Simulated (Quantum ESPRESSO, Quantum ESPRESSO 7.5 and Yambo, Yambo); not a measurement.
## Excitons of PbSe (Clausthalite): kernels and approximations

Aim: the absorption spectrum of PbSe (Clausthalite) with electron-hole interaction, and what each part of the kernel does.

Calculated with Quantum ESPRESSO 7.5 and Yambo 5.3.0; PBE and many-body steps on it, plane waves.

### 1. The structure

It takes space group Fm-3m (No. 225, cubic). Conventional cell: a = 6.121 Å, b = 6.121 Å, c = 6.121 Å, α = 90.00°, β = 90.00°, γ = 90.00°. Pb has 6 Se at 3.06 Å nearest. Nearest to Se lie 6 Pb at 3.06 Å. Farther neighbours and most contacts between anions are not listed.

The cell and positions come from the Crystallography Open Database and are kept as given unless a step says otherwise. Spin-orbit coupling is left out unless a step names it.

### 2. Empty states on the mesh, 4×4×4 mesh, 204 bands

This step: Quantum ESPRESSO 7.5; DFT, PBE, plane waves, norm-conserving pseudopotentials.

The sums over transitions need many empty states on a uniform mesh; this step solves for them.

pw.in reads:

```
&control
  calculation = 'nscf'
  prefix = 'x'
  outdir = 'o'
  pseudo_dir = 'pseudo'
/
&system
  ibrav = 0
  nat = 2
  ntyp = 2
  ecutwfc = 104.0
  nbnd = 204
  force_symmorphic = .true.
/
&electrons
  conv_thr = 1e-9
  electron_maxstep = 80
  diago_full_acc = .true.
  diago_thr_init = 5e-6
/
ATOMIC_SPECIES
  Pb 207.2 Pb.upf
  Se 78.971 Se.upf
CELL_PARAMETERS angstrom
  -0.0000000000 3.0606500000 3.0606500000
  3.0606500000 -0.0000000000 3.0606500000
  3.0606500000 3.0606500000 -0.0000000000
ATOMIC_POSITIONS crystal
  Pb 0.0000000000 0.0000000000 0.0000000000
  Se 0.5000000000 0.5000000000 0.5000000000
K_POINTS automatic
  4 4 4 0 0 0
```

Started as:

```sh
OMP_NUM_THREADS=1 mpirun -n 8 pw.x -nk 4 -in pw.in > pw.out
```

What it wrote:

```text
Program PWSCF v.7.5 starts

     This program is part of the open-source Quantum ESPRESSO suite
     for quantum simulation of materials; please cite
         "P. Giannozzi et al., J. Phys.:Condens. Matter 21 395502 (2009);
         "P. Giannozzi et al., J. Phys.:Condens. Matter 29 465901 (2017);
         "P. Giannozzi et al., J. Chem. Phys. 152 154105 (2020);
     in publications or presentations arising from this work. More details at

     Atomic positions and unit cell read from directory:
     o/x.save/

     Message from routine setup:
[...]
55.8741  57.5016  57.5016  57.9164  58.9181  58.9181  59.3471  60.6538
     [... 14 further rows ...]
   120.7095 120.8886 120.8886 122.4054 123.6304 124.8851 124.8851 125.2627
   125.9254 125.9254 126.9850 126.9850

          k = 0.3536 0.0000 0.0000 (  6971 PWs)   bands (ev):

     [... further k-points ...]

     highest occupied, lowest unoccupied level (ev):    10.8961   11.1937

     XML data file, pseudopotentials, collected wavefunctions

=------------------------------------------------------------------------------=
   JOB DONE.
=------------------------------------------------------------------------------=
```

The job ended after 19 s (8 MPI ranks of Arm Neoverse V1, shared host; peak memory 0.89 GiB; 2.5 min of CPU time).

This step gave:

- gap: 0.2975 eV
- k of the valence top: 0, 0, -0.5
- k of the conduction bottom: 0, 0, -0.5
- least direct gap: 0.2975 eV
- k points computed: 8
- lowest point of the top converged band, above the valence top: 113.1231 eV

On this mesh the gap is 0.298 eV.

The density comes from a self-consistent run that is not shown.

### 3. Conversion and set-up

This step: Yambo 5.3.0; conversion and set-up on PBE, plane waves, norm-conserving pseudopotentials.

The states are converted to the many-body program's format and the q mesh is built.

Started as:

```sh
(cd o/x.save; p2y > p2y.log; mv SAVE ../..); yambo > setup.log
```

What it wrote:

```text
 Yambo, version 5.3.0

 [02] CORE Variables Setup
 =========================

  [02.01] Unit cells
  ==================

  Cell kind             :  FCC
  Atoms in the cell     :  Pb  Se
  number of Pb atoms    :  1
  number of Se atoms    :  1

  List of atomic masses
  Mass of Pb    :  207.2000
  Mass of Se    :  78.97100

  List of atomic coordinates    : [cc]
  Pb1       :  0.000000  0.000000  0.000000  order 1
  Se1       :  5.783790  5.783790  5.783790  order 2

  Alat factors          :  5.783790  5.783790  5.783790 [a.u.]
  Direct lattice volume :  386.9614 [a.u.]
[...]
==========================================

 IBZ Q-points                                      :   8
 BZ  Q-points                                      :   64

 K/Q-points units:
 rlu = crystal or reduced units; cc = cartesian coordinates; iku = interal k-units

 Q [1]          [rlu]:  0.000000  0.000000  0.000000
 Q [2]          [rlu]: -0.51579E-17 -0.51579E-17  0.25000
 Q [3]          [rlu]:  0.10316E-16  0.10316E-16 -0.50000
[...]
Q [7]          [rlu]: -0.18607E-16 -0.50000     -0.50000
 Q [8]          [rlu]:  0.250000 -0.500000 -0.250000

  [03.01] X indexes
  =================

   [03.01.01] Sigma indexes
   ========================

 [06] Game Over & Game summary
```

### 4. Screening and self-energy, 4×4×4 mesh, 204 bands, screening to 210.9 eV

G0W0 replaces the xc potential by the self-energy, built once from these orbitals. Only a window of levels is corrected, while the sums run over the empty bands that the input names.

This step: G0W0 on PBE, plane waves, norm-conserving pseudopotentials.

gw1.in reads:

```
HF_and_locXC
gw0
dyson
ppa
em1d
rim_cut
RandQpts= 1000000
RandGvec= 1 RL
EXXRLvcs= 104 Ry
VXCRLvcs= 416 Ry
Chimod= "HARTREE"
% BndsRnXp
 1 | 204 |
%
NGsBlkXp= 15.5 Ry
% LongDrXp
 1 | 1 | 1 |
%
% GbndRnge
 1 | 204 |
%
DysSolver= "n"
ExtendOut
PPAPntXp= 27.21138 eV
% QPkrange
 1 | 8 | 21 | 29 |
%
```

Started as:

```sh
OMP_NUM_THREADS=1 mpirun -n 8 yambo -F gw1.in -J gw1 -C gw1 > gw1.log
```

What it wrote:

```text
 Yambo, version 5.3.0

 [02] CORE Variables Setup
 =========================

  [... cell, symmetries and grids as in the set-up ...]

  [02.05] Energies & Occupations
  ==============================

  [X] === General ===
  [X] Electronic Temperature                        :  0.000000  0.000000 [eV K]
  [X] Bosonic    Temperature                        :  0.000000  0.000000 [eV K]
  [X] Finite Temperature mode                       : no
  [X] El. density                                   :  0.80221E+24 [cm-3]
[...]
Sx RL components                                 :   6975

   QP @ state[ 1 ] K range                          :   1   8
   QP @ state[ 1 ] b range                          :  21  29
   GF energies kind                                 : Perdew, Burke & Ernzerhof(X)+Perdew, Burke & Ernzerhof(C)
   GF WF`s kind                                     : Perdew, Burke & Ernzerhof(X)+Perdew, Burke & Ernzerhof(C)
   Xs energies kind                                 : Perdew, Burke & Ernzerhof(X)+Perdew, Burke & Ernzerhof(C)
   Xs WF`s kind                                     : Perdew, Burke & Ernzerhof(X)+Perdew, Burke & Ernzerhof(C)

 [11] Game Over & Game summary
```

This step gave:

| Item | Value |
| --- | --- |
| G0W0 gap on the mesh | 0.3986 eV |
| starting gap on the mesh | 0.2975 eV |
| k of the valence top | 0, 0, -0.5 |
| k of the conduction bottom | 0, 0, -0.5 |
| least direct G0W0 gap on the computed points | 0.3986 eV |

The gap on the mesh goes from 0.30 eV to 0.40 eV, a correction of +0.10 eV.

The gap opens by 0.101 eV; the next steps shift the empty bands rigidly by 0.101 eV.

### 5. Excitons

Light makes an electron and a hole together. The Bethe-Salpeter equation adds their screened attraction and their exchange, in a window of bands around the gap.

This step: Bethe-Salpeter equation on PBE with a scissors shift, plane waves, norm-conserving pseudopotentials.

bse3.in reads:

```
optics
bss
bse
em1s
dipoles
rim_cut
RandQpts= 1000000
RandGvec= 1 RL
Chimod= "HARTREE"
BSKmod= "SEX"
BSEmod= "resonant"
BSSmod= "d"
BSENGexx= 30 Ry
BSENGBlk= 6 Ry
% BSEQptR
 1 | 1 |
%
% BSEBands
 21 | 29 |
%
% BEnRange
 0 | 5 | eV
%
% BDmRange
 0.1 | 0.1 | eV
%
BEnSteps= 101
% BLongDir
 1 | 0 | 0 |
%
% BndsRnXs
 1 | 107 |
%
NGsBlkXs= 6 Ry
% LongDrXs
 1 | 1 | 1 |
%
% KfnQP_E
 0.101 | 1.0 | 1.0 |
%
WRbsWF
```

Started as:

```sh
OMP_NUM_THREADS=1 mpirun -n 8 yambo -F bse3.in -J bse3 -C bse3 > bse3.log
```

What it wrote:

```text
 Yambo, version 5.3.0

 [02] CORE Variables Setup
 =========================

  [... cell, symmetries and grids as in the set-up ...]

  [02.05] Energies & Occupations
  ==============================

  [X] === General ===
  [X] Electronic Temperature                        :  0.000000  0.000000 [eV K]
  [X] Bosonic    Temperature                        :  0.000000  0.000000 [eV K]
  [X] Finite Temperature mode                       : no
  [X] El. density                                   :  0.80221E+24 [cm-3]
  [X] Fermi Level                                   :  10.89615 [eV]

  [X] === Gaps and Widths ===
  [X] Conduction Band Min                           :  0.297510 [eV]
  [X] Valence Band Max                              :  0.000000 [eV]
  [X] Filled Bands                                  :  23
  [X] Empty Bands                                   :   24  204
  [X] Direct Gap                                    :  0.297510 [eV]
  [X] Direct Gap localized at k                     :  3
  [X] Indirect Gap                                  :  0.297510 [eV]
  [X] Indirect Gap between kpts                     :  3  3
  [X] Last valence band width                       :  3.231584 [eV]
  [X] 1st conduction band width                     :  4.417137 [eV]

 [03] Transferred momenta grid and indexing
 ==========================================

 [BZ sampling] Q-grid is User defined and/or read from the database

 IBZ Q-points                                      :   8
 BZ  Q-points                                      :   64

 K/Q-points units:
 rlu = crystal or reduced units; cc = cartesian coordinates; iku = interal k-units

 Q [1]          [rlu]:  0.000000  0.000000  0.000000
 Q [2]          [rlu]: -0.51579E-17 -0.51579E-17  0.25000
 Q [3]          [rlu]:  0.10316E-16  0.10316E-16 -0.50000
 Q [4]          [rlu]:  0.93036E-17  0.25000      0.25000
 Q [5]          [rlu]:  0.22598E-16  0.25000      0.50000
 Q [6]          [rlu]:  0.10316E-16  0.25000     -0.25000
 Q [7]          [rlu]: -0.18607E-16 -0.50000     -0.50000
 Q [8]          [rlu]:  0.250000 -0.500000 -0.250000

  [03.01] X + BSE indexes
  =======================

   [03.01.01] Sigma indexes
   ========================

 [04] Coloumb potential Random Integration (RIM)
 ===============================================

  [04.01] RIM initialization
  ==========================

  * Diagonal components only detected *

  8 x (sBL volume)        :  0.080128 [a.u.]
  sBZ random points       :  1000000
  Points outside the sBZ  :   7987327
  RL volume               :  0.641021 [a.u.]
  Integrated volume       :  0.642038 [a.u.]

  [04.02] RIM integrals
  =====================

  Gamma point sphere radius             :  0.078201 [a.u.]
  Points outside the sphere             :   799513
  [Int_sBZ(q=0) 1/q^2]*(Vol_sBZ)^(-1/3) =:  7.764325
                                 should be <:  7.795600

  Summary of Coulomb integrals for non-metallic bands |Q|[au] RIM/Bare

  Q [1] 0.100000E-4 0.995988 * Q [2] 0.235200 1.066323
  Q [4] 0.271586 1.065367 * Q [6] 0.384081 1.027419
  Q [5] 0.450374 1.020609 * Q [3] 0.470401 1.018019
  Q [7] 0.543172 1.014680 * Q [8] 0.607285 1.011727

 [WARNING] [BS] User bands 21-29 break level degeneracy

 [05] External/Internal QP corrections
 =====================================

 [QP_apply] Action to be applied: USER defined scissor

  [05.01]  QP corrections report
  ==============================

  [K+QP] === General ===
  [K+QP] Electronic Temperature                     :  0.000000  0.000000 [eV K]
  [K+QP] Bosonic    Temperature                     :  0.000000  0.000000 [eV K]
  [K+QP] Finite Temperature mode                    : no
  [K+QP] El. density                                :  0.80221E+24 [cm-3]
  [K+QP] Fermi Level                                :  0.000000 [eV]

  [K+QP] === Gaps and Widths ===
  [K+QP] Conduction Band Min                        :  0.398510 [eV]
  [K+QP] Valence Band Max                           :  0.000000 [eV]
  [K+QP] Filled Bands                               :  23
  [K+QP] Empty Bands                                :   24  204
  [K+QP] Direct Gap                                 :  0.398510 [eV]
  [K+QP] Direct Gap localized at k                  :  3
  [K+QP] Indirect Gap                               :  0.398510 [eV]
  [K+QP] Indirect Gap between kpts                  :  3  3
  [K+QP] Last valence band width                    :  3.231584 [eV]
  [K+QP] 1st conduction band width                  :  4.417137 [eV]

  [coarse-grid] Minimum Bare Gap        [ev]:  0.297510
  [coarse-grid] Minimum Gap Correction  [ev]:  0.101000

  Eqp @ K [1]
  -207.6005 -147.0788 -147.0788 -147.0788 -139.7441  -81.4321  -81.4321  -81.4321
  -47.24929 -47.24929 -47.24736 -47.24736 -47.24736 -16.84039 -16.84039 -16.84039
  -16.83650 -16.83650 -13.59457  -6.30763  -1.87707  -1.87707  -1.87707   4.81565
   4.815647  4.815647  6.632480  6.632480  6.632480  8.291688  8.477258  9.121883
    9.12188  20.12343  20.12343  20.12343  21.20380  21.20380  21.20380  23.04707
   23.04707  23.04707  24.21270  24.21270  27.35733  28.85185  28.85185  28.85185
  Eqp @ K [2]
[...]
Eqp @ K [3]
[...]
Eqp @ K [4]
[...]
Eqp @ K [5]
[...]
[... 2 further k-points ...]
  Eqp @ K [8]
[...]
5.05595   5.05595   7.83824   7.83824  11.92971  12.79720  12.82434  13.71098
   13.71098  16.03076  16.63157  17.68174  18.30329  18.30329  20.07764  20.34693
   21.20947  21.50110  21.50110  23.09372  23.09372  23.43541  25.71819  25.71819

 [06] Dipoles
 ============

  [06.01] Setup: observables and procedures
  =========================================

  [WARNING] [r,Vnl^pseudo] included in position and velocity dipoles.

  [WARNING] In case H contains other non local terms, these are neglected

 [07] Static Dielectric Matrix
 =============================

 [SLK-Inversion]  Pools        :  2
 [SLK-Inversion]  BLACS grid   :  2  2

 [WR./bse3//ndb.em1s]------------------------------------------------------------
  Brillouin Zone Q/K grids (IBZ/BZ)                :    8   64    8   64
  RL vectors                                       :   8099 [WF]
  Coulomb cutoff potential                         : none
  Electronic Temperature                           :  0.000000 [K]
  Bosonic    Temperature                           :  0.000000 [K]
  Static diel. fun.  energies                      : Perdew, Burke & Ernzerhof(X)+Perdew, Burke & Ernzerhof(C)
  wavefunctions                                    : Perdew, Burke & Ernzerhof(X)+Perdew, Burke & Ernzerhof(C)
  Global Gauge                                     : length
  X matrix size                                    :  137
  X band range                                     :    1  107
  X e/h energy range                               : -1.000000 -1.000000 [eV]
  X Time ordering                                  : T
  X Hxc Kernel                                     : HARTREE
  X Drude frequency                                :  0.000000  0.000000
  X poles                                          :  100.0000 [o/o]
  RL vectors in the sum                            :   8099
  [r,Vnl] included                                 : yes
  Field direction                                  :  0.577350E-5  0.577350E-5  0.577350E-5
  BZ energy Double Grid                            : no
  BZ energy DbGd points                            : 0
  BZ Q point size factor                           : -1.000000
  X Optical Averaged directions                    : none

 [08] Bethe Salpeter Equation driver
 ===================================

  [08.01] Bethe Salpeter Equation @q1
  ===================================

   [08.01.01] Transition pre-analysis @q1
   ======================================

   [08.01.02] Transition Groups build-up @q1
   =========================================

   [BSK] Transition groups (total):   32
   [BSK] Size (resonant):  1152
   [BSK]         (total):  1152
   [BSK] N. of matrices :  1

   [08.01.03] Loading Dipoles @q1
   ==============================

   [08.01.04] Independent Particles properties @q1
   ===============================================

   ==========================================================

   [BSE] Exchange components :  1139
   [BSE] Correlation components :   137   459

    [08.01.05.01] Screened interaction header I/O
    =============================================

    [08.01.05.02] Main kernel loop
    ==============================

    [08.01.05.03] Wave-Function Phases
    ==================================

    [BSE] WF phases found       :  47.39583 [o/o]

   [08.01.06] BSE solver(s) @q1
   ============================

   [SLK-Digonalization]  Pools        :  2
   [SLK-Digonalization]  BLACS grid   :  2  2

   [08.01.07] Diago Solver @q1
   ===========================

 [11] Game Over & Game summary
```

This step gave:

```
transitions in the window                                      : 1152
direct gap of the transition levels                            : 0.3985 eV
lowest state                                                   : 0.3978 eV
first strong exciton (over a fiftieth of the strongest listed) : 0.4008 eV
binding of the lowest state below the direct gap               : 7.46e-4 eV
Coulomb term of one mesh cell                                  : 0.03192 eV
```

The binding is 0.023 times the screened Coulomb term of one mesh cell (0.03 eV), so it is not shown settled.

The lowest state lies at 0.398 eV, 0.001 eV under the direct gap.

Lines within 3 meV are set at the lowest of them, and the highest group, which the list may cut short, is left out. Exciton lines, with heights relative to the strongest:

```csv
position (eV),lines merged,"strength, relative"
0.398,1,0.0
0.401,3,100
1.775,3,56
1.789,3,0.0
1.799,2,0.0
1.837,3,31
1.856,3,0.0
1.861,2,0.0
```

Field along x; broadening 0.1 eV; transition window only. Limits: finite bands, cutoff and mesh; mesh may overstate the screening; no spin-orbit coupling; exciton not shown settled in the k mesh. Table of ε₂ by photon energy; read off at these points:

```csv
photon energy (eV),BSE,no electron-hole interaction
0.00,8.86,8.46
0.15,20.1,19.3
0.25,44.1,42.6
0.40,143,135
0.55,45.0,41.8
0.70,15.6,14.5
0.80,9.92,9.17
0.95,6.61,6.00
1.10,5.77,5.05
1.20,6.06,5.14
1.35,8.11,6.47
1.50,14.8,10.8
1.60,28.2,19.1
1.75,102,68.0
1.80,116,93.2
1.90,64.9,72.9
2.05,21.9,22.7
2.15,18.7,17.3
2.30,19.0,17.6
2.45,11.3,10.0
2.55,13.5,11.0
2.70,37.0,25.3
2.75,48.9,36.7
2.85,35.3,36.8
2.95,35.6,35.7
3.05,44.2,59.4
3.10,34.4,57.9
3.25,18.6,34.7
3.40,10.0,14.5
3.50,5.99,8.35
3.65,4.62,6.02
3.80,7.66,9.07
3.90,12.3,15.2
4.05,9.72,15.7
4.20,4.79,9.53
4.30,2.83,4.90
4.45,2.07,3.17
4.60,2.82,4.43
4.75,6.16,9.19
4.85,3.51,4.60
5.00,1.73,2.05
```

The program warns that the window of bands cuts a degenerate level, which breaks the symmetry of states and spectrum.

(Part 1 of 3 ends here.)

[Paths, hosts, dates, memory and timing lines, banners, echoed tables and standing remarks are left out of the program output.]

[Logs are printed without paths, hosts, clocks, repeated set-up lines and the standing remarks that a program may print on its own settings, such as how far it seeks lower states.]

[Runs of the session that timed out or met a known fault of the program may be left out.]

[Hosts, paths, dates, database ids (printed as entryN), source tags and the programs' standing remarks are cut or masked in the printed files.]
